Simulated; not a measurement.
# The vacancy V_O (site 2) in CaWO4 (C2/c) at charge +1, part 2 of 2

How does the lattice of CaWO4 (C2/c) respond to V_O (site 2) at charge +1, and which states lie at the filling edge? The model is a cell of 48 host atoms with 1 O taken out.

Plane-wave PAW DFT, LDA; relaxation and single points of a defect supercell at fixed charge in a uniform background.

So far: The starting structure; Geometry, LDA.

### Step 3. Single point

Level of this step: plane-wave PAW DFT, LDA; single point of a charged defect supercell on the structure relaxed with LDA.

This run also reports how far each state near the gap is spread, and the spin density at the nuclei.

The input, qp1_M1.point/input.yaml:

```yaml
crystal:
  checkpoint: "../qp1_M1.relax_smeared.run"
  host: checkpoint
total_charge: 1
basis:
  ecutwfc: 420
  xc_grid: 2
hamiltonian:
  xc: lda
kpoints:
  mp_grid: { grid: [1, 1, 1] }
magnetization:
  spin_polarized: true
  initial_magnetization: 1
  spin_locking: { lock_magnetization: hard }
scf:
  occupations: { method: fermi_dirac, width: 0.01 }
  max_iter: 60
output:
  forces: true
  eigenvalues: true
  charged_corrections:
    epsilon: [3.9, 3.98, 3.9]
    static_epsilon: [[12.15, 0.0, -0.06], [0.0, 10.22, 0.0], [-0.06, 0.0, 12.11]]
    defect_position: [0.343261, 0.711293, 0.416589]
  eigenstates: { localisation: true }
  populations: true
  efg: {}
  band_densities: [{ bands: [v1, v1] }, { bands: [c1, c1] }]
  write_density: true
  write_potential: true
  volumetric_format: npy
  elf: true
checkpoint:
  write: "../qp1_M1.point.run"
  compress: false
  write_wavefunctions: false
  write_every: 100000
```

The run is started by

```bash
$ dft run input.yaml --threads 4 --pin off --max-ram 7536MiB --backend cpu --events-out ev --progress --plain --runs-dir out
```

Numbers of over 12 decimals in the logs are rounded to 6 here.

Output:

```text
[...]
crystal.checkpoint: the structure is that of <dir>, a `relax` run, at its step 8: its result, under lda at a charge of 1 e; 47 atoms read, 1 with a starting moment; this run starts in the magnetic order that was found there; [...]
W: output.efg is read without spin–orbit coupling, which moves field gradients at and beside such atoms by some per cent and up to a factor of two; PAW files take it under magnetization.noncollinear and magnetization.spin_orbit
[...]
Crystal: 47 atoms, lattice volume = 583.117 Å³
Basis set: ecut = 420 eV, 11395 PW (Γ), exchange–correlation on 100×150×144 points (8 copies of the dense FFT grid, shifted against one another)
Bands: 236, of which v1, the nominal top of the filled ones, is band 189 counted from 1 (188 counted from 0)
Symmetry: 1 space group operations
[...]
k-points: 1
[...]
Starting moments: Σ|m| = 1 μB on 1 of 47 sites
[...]
SCF iter   1: F=—  HF=-112525.484579 eV  |F-HF|=—  |Δ(HF+E_count)|=         —  Δρ=5.35e-2 (↑5.35e-2 ↓5.21e-2)  dr2=1.29e2  dr2_m=1.17e-1  M=1.000 μB ∫|m|=1.048 μB  β_m=0.30  ethr=3.10e-3  ⟨swp⟩=8.0  Hψ=2374  notcnv=0  defer=47
[...]
SCF iter  14: F=-112488.468337 eV  HF=-112488.468337 eV  |F-HF|=7.06e-9  |Δ(HF+E_count)|=   2.75e-8  Δρ=6.31e-7 (↑6.27e-7 ↓6.31e-7)  dr2=9.12e-9  dr2_m=3.03e-12  M=1.000 μB ∫|m|=1.052 μB  ethr=6.14e-12  ⟨swp⟩=19.0  Hψ=4073  notcnv=0
SCF 1 converged in 14 iterations: F = -112488.468337 eV  dr2 = 9.12e-9
[...]
SCF converged after 14 iterations
[...]
Magnetization: 1.0000 μB (189.0000 up, 188.0000 down)
Absolute magnetization: 1.0568 μB (∫|ρ↑−ρ↓|, with the PAW one-centre terms)
[...]
Per-site moments (μB) at R_I (Å): [(0.000429933, 0.968099), (0.000349155, 0.964003), (0.00347263, 0.944037), [... 44 left out ...]
Free energy (F): -112488.468337 eV
[...]
Internal energy: -112488.468337 eV  (E = F + TS)
E sigma→0 (E₀):  -112488.468337 eV
Fermi energy:    10.039639 (↑ 10.430757, ↓ 9.144867) eV
[...]
--- Forces (eV/Å), atoms counted from 1 ---
  atom   1  Ca    -0.00021498    -0.00125336    -0.00077330
  atom   2  Ca    -0.00101874     0.00054222     0.00146741
  atom   3  Ca     0.00115512     0.00151151    -0.00058076
  [... 1 atom left out ...]
  atom   5  W      0.00259621     0.00022039     0.00204076
  [... 2 atoms left out ...]
  atom   8  W      0.00012368     0.00032992    -0.00540741
  [... 4 atoms left out ...]
  atom  13  O     -0.00115870    -0.00034211    -0.00063531
  atom  14  O      0.00006056    -0.00033717    -0.00077676
  [... 1 atom left out ...]
  atom  16  O      0.00022037     0.00069096    -0.00191435
  [... 1 atom left out ...]
  atom  18  O      0.00075408     0.00218814    -0.00125179
  [... 6 atoms left out ...]
  atom  25  Ca     0.00099320     0.00066003    -0.00032832
  [... 11 atoms left out ...]
  atom  37  O     -0.00166618    -0.00096017    -0.00022474
  [... 9 atoms left out ...]
  atom  47  O     -0.00053769    -0.00186456     0.00259718
  max |Σ_I F_I| component: 9.11e-6 eV/Å
--- PAW observables at the nuclei: V_zz in 10²¹ V/m², potentials from the cell's mean, atoms counted from 1 ---
  [... 4 lines on atoms farther from the defect left out ...]
  atom   3  Ca V_zz =    -2.705487   η = 0.8828   by run symmetry: allowed
            electrostatic potential = -2218.907828 V   contact ρ = 40967.267065 e/Å³   contact ρ_s (e/Å³): all electrons -0.012211, valence -0.005804
  [... 2 lines on atoms farther from the defect left out ...]
  atom   5  W  V_zz =   -31.483870   η = 0.0317   by run symmetry: allowed
[...]
atom   8  W  V_zz =   +42.468064   η = 0.2882   by run symmetry: allowed
[...]
atom  13  O  V_zz =    +1.307712   η = 0.7851   by run symmetry: allowed
[...]
atom  14  O  V_zz =    -2.343458   η = 0.6534   by run symmetry: allowed
[...]
atom  16  O  V_zz =    -2.049605   η = 0.9512   by run symmetry: allowed
[...]
atom  18  O  V_zz =    +4.003784   η = 0.7992   by run symmetry: allowed
[...]
atom  25  Ca V_zz =    +2.217024   η = 0.7077   by run symmetry: allowed
[...]
atom  37  O  V_zz =    +2.456535   η = 0.2024   by run symmetry: allowed
[...]
atom  47  O  V_zz =    +2.276217   η = 0.4193   by run symmetry: allowed
[...]
--- Charged-cell corrections in eV (Makov–Payne, q = +1.000 e, ε = [3.900, 3.980, 3.900] of the electrons, [[12.150, 0.000, -0.060], [0.000, 10.220, 0.000], [-0.060, 0.000, 12.110]] with the ions) ---
[...]
F Makov-Payne    = n/a  (the rows are of the electrons' constant alone; dft place-levels tells what screens the charge)
[...]
--- Band table (eV) ---
[...]
--- Löwdin populations: 47 sites ---
  site symbol       q [e]    m [muB]
     0     Ca      8.2961     0.0010
     1     Ca      8.2935     0.0011
     2     Ca      8.2998     0.0084
  [... 1 atom left out ...]
     4      W     12.2566     0.0048
  [... 2 atoms left out ...]
     7      W     12.5003     0.7352
  [... 4 atoms left out ...]
    12      O      6.7304     0.0045
    13      O      6.7309     0.0185
  [... 1 atom left out ...]
    15      O      6.7712     0.0065
  [... 1 atom left out ...]
    17      O      6.8087     0.0084
  [... 6 atoms left out ...]
    24     Ca      8.3066     0.0129
  [... 11 atoms left out ...]
    36      O      6.7708     0.0102
  [... 9 atoms left out ...]
    46      O      6.7030     0.0120
  spilling = 0.008102 (of n_electrons = 377.000000)
--- Band densities, each state counted as filled ---
  window                                       electrons  max residual (eV)  cut levels
  bands: [v1, v1]                    1.000000 + 1.000000             4.4e-5           0
  bands: [c1, c1]                    1.000000 + 1.000000             3.9e-5           0
```

Run time: 24 s. Hardware: 4 threads of Arm Neoverse V1, shared host; peak memory 1.1 GiB; 87 s of CPU time.

The column dr2 measures how far the density is from self-consistency, as an energy; F and HF (Harris–Foulkes) agree once it is small.

States next to the filling edge at the first k-point, on the run's own zero (eigenstates.tsv). The participation number counts the atoms that a state is spread over, of 47; bands count from 0.

```
spin  band  energy (eV)  occupation  participation  largest share on  share
down   182        7.384        1.00           22.5               O11   0.11
down   183        7.472        1.00           20.2               O44   0.12
down   184        7.569        1.00           15.8               O33   0.13
down   185        7.730        1.00           23.7               O23   0.07
down   186        7.777        1.00           21.2               O42   0.08
down   187        7.826        1.00           21.5               O15   0.07
down   188       10.463        0.00            3.1                W8   0.55
down   189       11.497        0.00            3.4                W8   0.51
down   190       11.741        0.00            6.9                W5   0.26
down   191       11.899        0.00           20.4               W31   0.10
down   192       11.947        0.00           11.1               W28   0.20
  up   183        7.467        1.00           19.8               O44   0.13
  up   184        7.560        1.00           15.8               O33   0.13
  up   185        7.721        1.00           20.4               O23   0.09
  up   186        7.768        1.00           23.5               O42   0.07
  up   187        7.823        1.00           20.6               O15   0.06
  up   188        9.616        1.00            3.1                W8   0.55
  up   189       11.246        0.00            3.2                W8   0.53
  up   190       11.553        0.00            4.1                W8   0.46
  up   191       11.860        0.00            8.7                W5   0.28
  up   192       11.915        0.00           16.5               W28   0.16
  up   193       11.952        0.00           16.9               W28   0.17
```

Under LDA at the zone centre alone, the highest filled state is spin up, spread over 3 of 47 atoms, and the lowest empty one, 0.85 eV above it, is spin down, spread over 3 of 47 atoms.

Valence electrons by atom (Löwdin), nearest atoms first, with the excess over far atoms of the same element, which can also hold differences between inequivalent host sites (the log counts sites from 0):

```
atom  distance from the centre (Å)  electrons  excess
  W8                          1.81     12.500   0.256
 O18                          2.46      6.809   0.053
 O14                          2.51      6.731  -0.024
Ca25                          2.53      8.307   0.010
 Ca3                          2.53      8.300   0.003
 O37                          2.58      6.771   0.016
 O13                          2.62      6.730  -0.025
 O16                          2.76      6.771   0.016
```

The largest moments in the atoms' spheres: W8 0.20, O14 0.02, O17 0.01, O37 0.01, O18 0.01, O20 0.01 μB.

Isotropic hyperfine couplings from the contact spin densities (Fermi contact term with core polarisation, no dipolar part), the largest:

```
atom  isotope  distance from the centre (Å)  contact spin density (e/Å³)  A (MHz)
  W8     183W                          1.81                         37.4   1045.7
 O14      17O                          2.51                        0.300    -26.9
 O37      17O                          2.58                        0.278    -24.9
 O18      17O                          2.46                        0.239    -21.5
 O17      17O                          4.61                        0.162    -14.5
 W28     183W                          3.98                        0.501     14.0
 W29     183W                          3.84                        0.280      7.8
Ca26     43Ca                          3.82                        0.119     -5.3
 O33      17O                          3.12                       0.0504     -4.5
 W31     183W                          4.10                        0.147      4.1
```

Spin density in the ab plane at fractional z = 0.417, through the centre, with atoms of Ca and W and O within 0.45 Å of it.

Values in e/Å³, 13 rows by 16 columns, each cell a mean:
```
0.00 0.00 0.00 0.00 0.00 0.00 0.00 0.00 0.00 0.00 0.00 0.00 0.00 0.00 0.00 0.00
0.00 0.00 0.00 0.00 0.00 0.00 0.00 0.00 0.00 0.00 0.00 0.00 0.00 0.00 0.00 0.00
0.00 0.00 0.00 0.00 0.01 0.01 0.01 0.01 0.01 0.00 0.00 0.00 0.00 0.00 0.00 0.00
0.00 0.00 0.00 0.01 0.02 0.05 0.09 0.12 0.05 0.01 0.00 0.00 0.00 0.00 0.00 0.00
0.00 0.00 0.00 0.01 0.02 0.06 0.16 0.21 0.08 0.07 0.02 0.01 0.00 0.00 0.00 0.00
0.00 0.00 0.00 0.00 0.01 0.01 0.01 0.03 0.06 0.05 0.08 0.03 0.00 0.00 0.00 0.00
0.00 0.00 0.00 0.00 0.02 0.01 0.00 0.00 0.00 0.01 0.01 0.00 0.00 0.00 0.00 0.00
0.00 0.00 0.00 0.00 0.00 0.00 0.00 0.00 0.00 0.00 0.00 0.00 0.00 0.00 0.00 0.00
0.00 0.00 0.00 0.00 0.00 0.00 0.00 0.00 0.00 0.00 0.00 0.00 0.00 0.00 0.00 0.00
0.00 0.00 0.00 0.00 0.00 0.00 0.00 0.00 0.00 0.00 0.00 0.00 0.00 0.00 0.00 0.00
0.00 0.00 0.00 0.00 0.00 0.00 0.00 0.00 0.00 0.00 0.00 0.00 0.00 0.00 0.00 0.00
0.00 0.00 0.00 0.00 0.00 0.00 0.00 0.00 0.00 0.00 0.00 0.00 0.00 0.00 0.00 0.00
0.00 0.00 0.00 0.00 0.00 0.00 0.00 0.00 0.00 0.00 0.00 0.00 0.00 0.00 0.00 0.00
```
Columns run along a (7.2 Å), rows up along b (11.0 Å). Atoms in or near the plane, at fractional coordinates: Ca at (0.98, 0.62), Ca at (0.50, 0.13), W at (0.00, 0.12), W at (0.49, 0.62), O at (0.84, 0.21), O at (0.28, 0.49), O at (0.76, 0.96).

Electrostatic potential energy in the ab plane at fractional z = 0.417, through the centre, with atoms of Ca and W and O within 0.45 Å of it. With pseudopotentials it is smooth inside the atoms' cores, unlike the true potential.

Values in eV, 13 rows by 16 columns, each cell a mean:
```
 13  13  13  13   1 -13   3  13  14  14   8 -24 -36 -11  12  13
 14  14  14  13  12  11  13  14  14  14  13  10   6  10  13  14
 14  14  14  13  12  13  13  13  13  14  14  13  12  13  13  14
  5   7  10  12  13  13  11   7   2   3   7   2   5  12  11   8
-37 -26  -1   9  12  11   2 -22 -40 -38 -15   5  11  10   2 -22
-22 -12   4   8   2   5   4 -15 -32 -29  -9   8  12  11   5 -10
 11  11  11 -14 -38 -24   6  10   8   9  11  13  12   7  10  11
 14  14  13   9   2   6  12  13  14  14  14  13  11   7  11  14
 14  14  13  12  11  12  13  14  14  14  14  13  13  13  13  14
 11  11  12   9   9  13  14  12  12  12  13  13   2 -12  -5  10
-24 -22  -6   2   6  12   9  -4 -18 -14   1  10  -8 -30 -24 -13
-44 -43 -22   4  12  11   5 -17 -39 -34  -8   8  12  10   1 -28
 -7  -5   4  11  12  10  10   7   3   4   8   2  -2   7   9   2
```
Columns run along a (7.2 Å; values clipped at the 3rd and 97th percentile), rows up along b (11.0 Å). Atoms in or near the plane, at fractional coordinates: Ca at (0.98, 0.62), Ca at (0.50, 0.13), W at (0.00, 0.12), W at (0.49, 0.62), O at (0.84, 0.21), O at (0.28, 0.49), O at (0.76, 0.96).

ELF in the ab plane at fractional z = 0.417, through the centre, with atoms of Ca and W and O within 0.45 Å of it. It is the smooth field of the valence electrons, not physical close to the nuclei.

Ten even steps from '_' (0.01) to '@' (0.85), each cell a mean:
```
__..__..==@@@@@@@@++____++@@%%++%%%%--__
______..++%%@@@@%%++____++%%%%##@@%%--__
________::++####++::____::++####**==..__
..________..::::..__________......____..
::..______________________..::..____..::
..__________::--==::....::++####==..__..
....______::##@@%%++::..--##@@@@##::____
%%%%**..__::##@@%%****++--++%%%%**..::**
@@@@@@--__..--==++####%%##--==++::..**@@
@@@@##::::====::::######**::....____++@@
##**::--##@@%%**::--++==--::..__......++
____::##@@**##@@==....::::....--****--..
____--%%@@**##@@++..__....__::##@@@@%%==
____..++%%%%%%##--__________--##@@@@%%++
______..------::..__________..--++++==::
________________..::::..________________
______..::::..__..----::______--====--..
..__::++##%%++..__......____==%%@@@@%%**
::..--##@@@@%%--____::::....**@@##++%%**
++**====%%%%##::..**@@@@##::==@@%%####==
**####----++--__==@@@@@@@@==..++%%##==**
##**##--..______--@@@@@@@@==____....::##
++==--..__..::::..--****--..==++==....--
..........**%%%%++..____::##@@@@@@**..__
```
Columns run along a (7.2 Å), rows up along b (11.0 Å). Atoms in or near the plane, at fractional coordinates: Ca at (0.98, 0.62), Ca at (0.50, 0.13), W at (0.00, 0.12), W at (0.49, 0.62), O at (0.84, 0.21), O at (0.28, 0.49), O at (0.76, 0.96).

From the caveats of place-levels on the LDA run of this state at the zone centre alone, each cut to its opening words:

- charge +1 (1 μB): it parts from the run at its places by a charge that spreads by about 1 Å along one vector (0.9 Å or more is wide), by its potential at epsilon [3.9, 3.98, [...]
- charge +1 (1 μB): its only k-point is the zone centre, where a defect's energies can be off by tenths of an eV or more
- charge +1 (1 μB): its displacements don't fall off away from the defect: farther atoms stand 0.023 Å off the host's places
- charge +1 (1 μB): it set out from the moments of a save, which an earlier run chose
- charge +1 (1 μB): flagged: stability check not made

### Step 4. What came out

```json
{"charge": "+1", "total moment": "1.00 μB, locked in the input", "energy gained in the first finished relaxation of this state as set up": "3.78 eV, from the randomly displaced start", "largest displacement from the ideal sites": "0.33 Å", "atoms nearest to the centre": "W 1.81, O 2.46, O 2.51, Ca 2.53, Ca 2.53, O 2.58, O 2.62 Å", "highest filled state at the first k-point": "spin up, spread over 3 of 47 atoms", "lowest empty state at the first k-point": "0.85 eV above it, spin down, spread over 3 of 47 atoms", "largest contact hyperfine coupling": "1046 MHz (183W, W8)"}
```

**Reading.** At charge +1 the cell relaxes by 3.78 eV from its start (a figure that depends in part on that start) in its first finished relaxation; after the last one (LDA) atoms stand up to 0.33 Å from the ideal sites; at the first k-point the highest filled state is spread over 3 of 47 atoms and the lowest empty one lies 0.85 eV above it. place-levels (LDA) holds charge +1 at 1 μB. The energy fell by 3.775 eV from the randomly displaced start; against the sites as typed, O18 ends farthest off, by 0.33 Å, once the mean shift is taken out. Against a neutral run at the same places, place-levels reads the difference in charge as wide (0.97 Å where it is widest against the cell, wide from 0.90 Å); the carrier so read can be that of either run. What this leaves open: sampling at the zone centre alone can move energies of charged and open-shell states by tenths of an eV or more in cells of this size; the images are only 7.2 Å apart; LDA makes the gap too small and tends to spread out bound carriers; spin–orbit coupling, which can matter with heavy atoms, is left out.

[Logs are printed without paths, hosts, clocks, repeated set-up lines and the standing remarks that a program may print on its own settings, such as how far it seeks lower states.]

[Hosts, paths, dates, database ids (printed as entryN), source tags and the programs' standing remarks are cut or masked in the printed files.]

[A defect's name tells the site on which it was built; relaxed atoms can leave that site.]

[For some hosts the program warned that the k-mesh of the response run may be too coarse for force constants and the static dielectric constant; such warnings are not shown here.]
